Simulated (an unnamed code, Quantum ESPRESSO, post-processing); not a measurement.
# Mo(110) under a row of overlayers, part 2 of 2

Aim: how a monolayer of each of several elements shifts the work function of Mo(110).

Quantum ESPRESSO 7.5; plane-wave DFT, PBE, GBRV ultrasoft pseudopotentials; geometry by the unnamed code with PAW datasets.

So far. Step 8 (Self-consistent run, Au overlayer): Inside the slab this potential holds the local part of the pseudopotentials, which can be repulsive at the nuclei; only its value in the vacuum has a meaning of its own. Step 9 (Projected density of states, Au overlayer): The atomic orbitals miss 0.1 % of the occupied states; for empty states the projections can miss much more.

## Step 10: Relaxation with the unnamed code, Pd overlayer (continued)

Relaxation path:

```tsv
step	energy less that of the first step (eV)	largest force component (eV/Å)
1	0.0000	1.1642
2	-0.2028	0.3079
3	-0.2157	0.1363
4	-0.2222	0.0071
```

The atoms that moved most (Å):

```tsv
atom	dx	dy	dz	length
Pd6	0.000	0.000	-0.309	0.309
Mo4	0.000	0.000	0.016	0.016
Mo5	0.000	0.000	0.008	0.008
```

Final coordinates:

```xyz
6
Lattice="2.2274 -1.5750 0.0000 2.2274 1.5750 0.0000 0.0000 0.0000 27.9095" Properties=species:S:1:pos:R:3
Mo    0.0000    0.0000    8.3000
Mo    2.2274    0.0000   10.5274
Mo    0.0000    0.0000   12.7548
Mo    2.2274    0.0000   14.9979
Mo    0.0000    0.0000   17.2174
Pd    2.2274    0.0000   19.3714
```

The relaxation lowers the energy by 37 meV an atom. Held were the atoms numbered 1, 2 and 3; the forces quoted are those on the free ones.

Numbers from this step:

| Quantity | Value |
| --- | --- |
| free energy | -31751.2342 eV |
| energy at zero smearing | -31751.1446 eV |
| smearing term TS | 0.1792 eV |
| Fermi energy | 7.582 eV |
| work function of the upper face | 4.578 eV |
| work function of the lower face | 4.688 eV |
| dipole along the normal | 0.004287 e·Å |

## Step 11: SCF with pw.x, Pd overlayer

Level of this step: plane-wave DFT, PBE, GBRV ultrasoft pseudopotentials (Quantum ESPRESSO 7.5).

Pd.esm.in

```
&control
  prefix = 'Pd.esm'
  outdir = './out'
  pseudo_dir = './pseudo'
  calculation = 'scf'
  tprnfor = .true.
/
&system
  ibrav = 0
  nat = 6
  ntyp = 2
  ecutwfc = 40
  ecutrho = 200
  occupations = 'smearing'
  smearing = 'mv'
  degauss = 0.02
  assume_isolated = 'esm'
  esm_bc = 'bc1'
/
&electrons
  conv_thr = 1e-07
  mixing_beta = 0.4
  electron_maxstep = 120
  mixing_mode = 'local-TF'
/
ATOMIC_SPECIES
  Mo  95.9500  mo_pbe_v1.uspp.F.UPF
  Pd  106.4200  pd_pbe_v1.4.uspp.F.UPF
CELL_PARAMETERS angstrom
  2.22738636070000 -1.57500000000000 0.00000000000000
  2.22738636070000 1.57500000000000 0.00000000000000
  0.00000000000000 0.00000000000000 27.90954544300000
ATOMIC_POSITIONS crystal
  Mo  0.000000000000 0.000000000000 -0.198344712198
  Mo  0.500000000000 0.500000000000 -0.118537380198
  Mo  0.000000000000 0.000000000000 -0.038730048098
  Mo  0.500000000000 0.500000000000 0.041642298395
  Mo  0.000000000000 0.000000000000 0.121167143827
  Pd  0.500000000000 0.500000000000 0.198344712198
K_POINTS automatic
  10 10 1 0 0 0
```

Launch:

```sh
> OMP_NUM_THREADS=1 mpirun -n 4 pw.x -nk 4 -in Pd.esm.in > Pd.esm.out
```

Hardware: 4 MPI ranks of Arm Neoverse V2, shared host.

Numbers from this step:

```
free energy                                                    : -12180.6903 eV
Fermi energy                                                   : -4.656 eV
vacuum line at the lower end of the cell, over the Fermi level : 4.728 eV
vacuum line at the upper end of the cell, over the Fermi level : 4.584 eV
```

The potential energy, planar mean oscillates, so the rows of the table below give means over windows of 2.21 Å about each position, cut where the curve ends. Its maxima inside the range that stand out by 2 % of the span (Å: eV): -4.4: -2.13, -2.2: -2.27, 0.0: -2.14, 2.3: -2.39, 4.5: -1.74. Its minima: -5.6: -34.1, -3.3: -34.5, -1.1: -34.5, 1.2: -34.7, 3.4: -34.7, 5.6: -11.1.

Electrostatic potential energy of an electron; zero at the Fermi level. Table of potential energy, planar mean by z; means over each step:

```tsv
z (Å)	potential energy, planar mean (eV)
-12.84	4.73
-10.63	4.73
-8.42	4.54
-6.21	-12.7
-4.00	-16.2
-1.79	-16.2
0.42	-16.0
2.63	-16.3
4.84	-8.27
7.05	1.80
9.26	4.57
11.47	4.58
13.68	4.58
```

The covered face stands at 4.58 eV against 4.57 eV when clean.

Inside the slab this potential holds the local part of the pseudopotentials, which can be repulsive at the nuclei; only its value in the vacuum has a meaning of its own.

## Step 12: Projections on atomic orbitals, Pd overlayer

Pd.pdos.in

```
&projwfc
  prefix = 'Pd.esm'
  outdir = './out'
  filpdos = 'Pd.pdos'
  Emin = -12.656
  Emax = -0.656
  DeltaE = 0.1
  ngauss = 0
  degauss = 0.01
/
```

Launch:

```sh
> OMP_NUM_THREADS=1 mpirun -n 4 projwfc.x -in Pd.pdos.in > Pd.pdos.out
```

Numbers from this step:

```
spilling of the projection : 9.00e-4
```

Projected DOS an atom over height of the atomic layer and energy from the Fermi level. Columns are the atomic layers from the bottom up.

Ten even steps from '0' (0.00 states/eV) to '9' (2.97 states/eV), each cell a mean:
```
544451
433341
422242
411133
411123
412225
634439
445527
433337
554548
355546
343459
344336
254457
133343
011110
000000
000000
000000
000000
000000
000000
```
Columns: height of the atomic layer (Å) from -5.54 to 5.54; rows upwards: energy from the Fermi level (eV) from -8.00 to 1.30.

The atomic orbitals miss 0.1 % of the occupied states; for empty states the projections can miss much more.

## Step 13: The series side by side

Against the clean face, with Pauling's electronegativity for orientation:

```tsv
overlayer	electronegativity	height over the top plane (Å)	change of work function (eV)	step from the unnamed code's dipole (eV)
Au	2.54	2.41	+0.35	+0.35
Pd	2.2	2.15	+0.01	-0.00
```

All levels:

```tsv
level	covered face (eV)	bare face (eV)	unnamed code, covered face (eV)	dipole by the unnamed code (e Å)
clean	4.574	4.698	4.551	0.004218
Cu	-	-	4.344	0.01306
Au	4.929	4.696	4.909	-0.009474
Pd	4.584	4.728	4.578	0.004287
```

## Step 14: The arithmetic

Under Au the faces differ by +0.23 eV. By the Helmholtz relation p = −Δφ A/180.95 = -0.0090 e Å a cell, or -0.04 D; the unnamed code's dipole is -0.0095 e Å.

## Step 15: Results

```yaml
work_function_of_the_clean_face: 4.57 eV
change_under_au: +0.35 eV
change_under_pd: +0.01 eV
```

**Reading.** On a clean face of 4.57 eV the changes run from +0.01 eV (Pd) to +0.35 eV (Au) (PBE, GBRV ultrasoft). Of 4 overlayers planned, 2 are shown; the others were not run or did not converge. The bare face moves by 0.03 eV over the row; it should not move at all, so the changes above are uncertain by about as much. Full 1×1 monolayers on one site are model structures; at this coverage neighbours depolarise each other, and real layers may take other sites or reconstruct. The upper layers were relaxed under PBE at the tabulated lattice constant. Spin-orbit coupling is left out; depending on the atoms that carry the levels of interest, it can split and shift them by tenths of an eV to an eV or more.

Calculation against experiment:

| quantity | measured | PBE, GBRV ultrasoft, clean |
| --- | --- | --- |
| work function (clean (110) face) (eV) | 4.95 | 4.57 (-0.38 eV) |

Measured values from arxiv:1902.07811 (2019).

Verdict: The work function is off by -0.38 eV: a clear miss. The grades are ours: good and fair within 3 and 7 % for the work function. Other measurements of the same face can differ from the value quoted by 0.1 to 0.2 eV.

[Logs are printed without paths, hosts, clocks, repeated set-up lines and the standing remarks that a program may print on its own settings, such as how far it seeks lower states.]

[Hosts, paths, dates, database ids (printed as entryN), source tags and the programs' standing remarks are cut or masked in the printed files.]

[Maps of the electrostatic potential energy from the unnamed code leave out the sawtooth potential of an applied field or a dipole correction, so their vacuum need not be flat; planar profiles and work functions include it.]
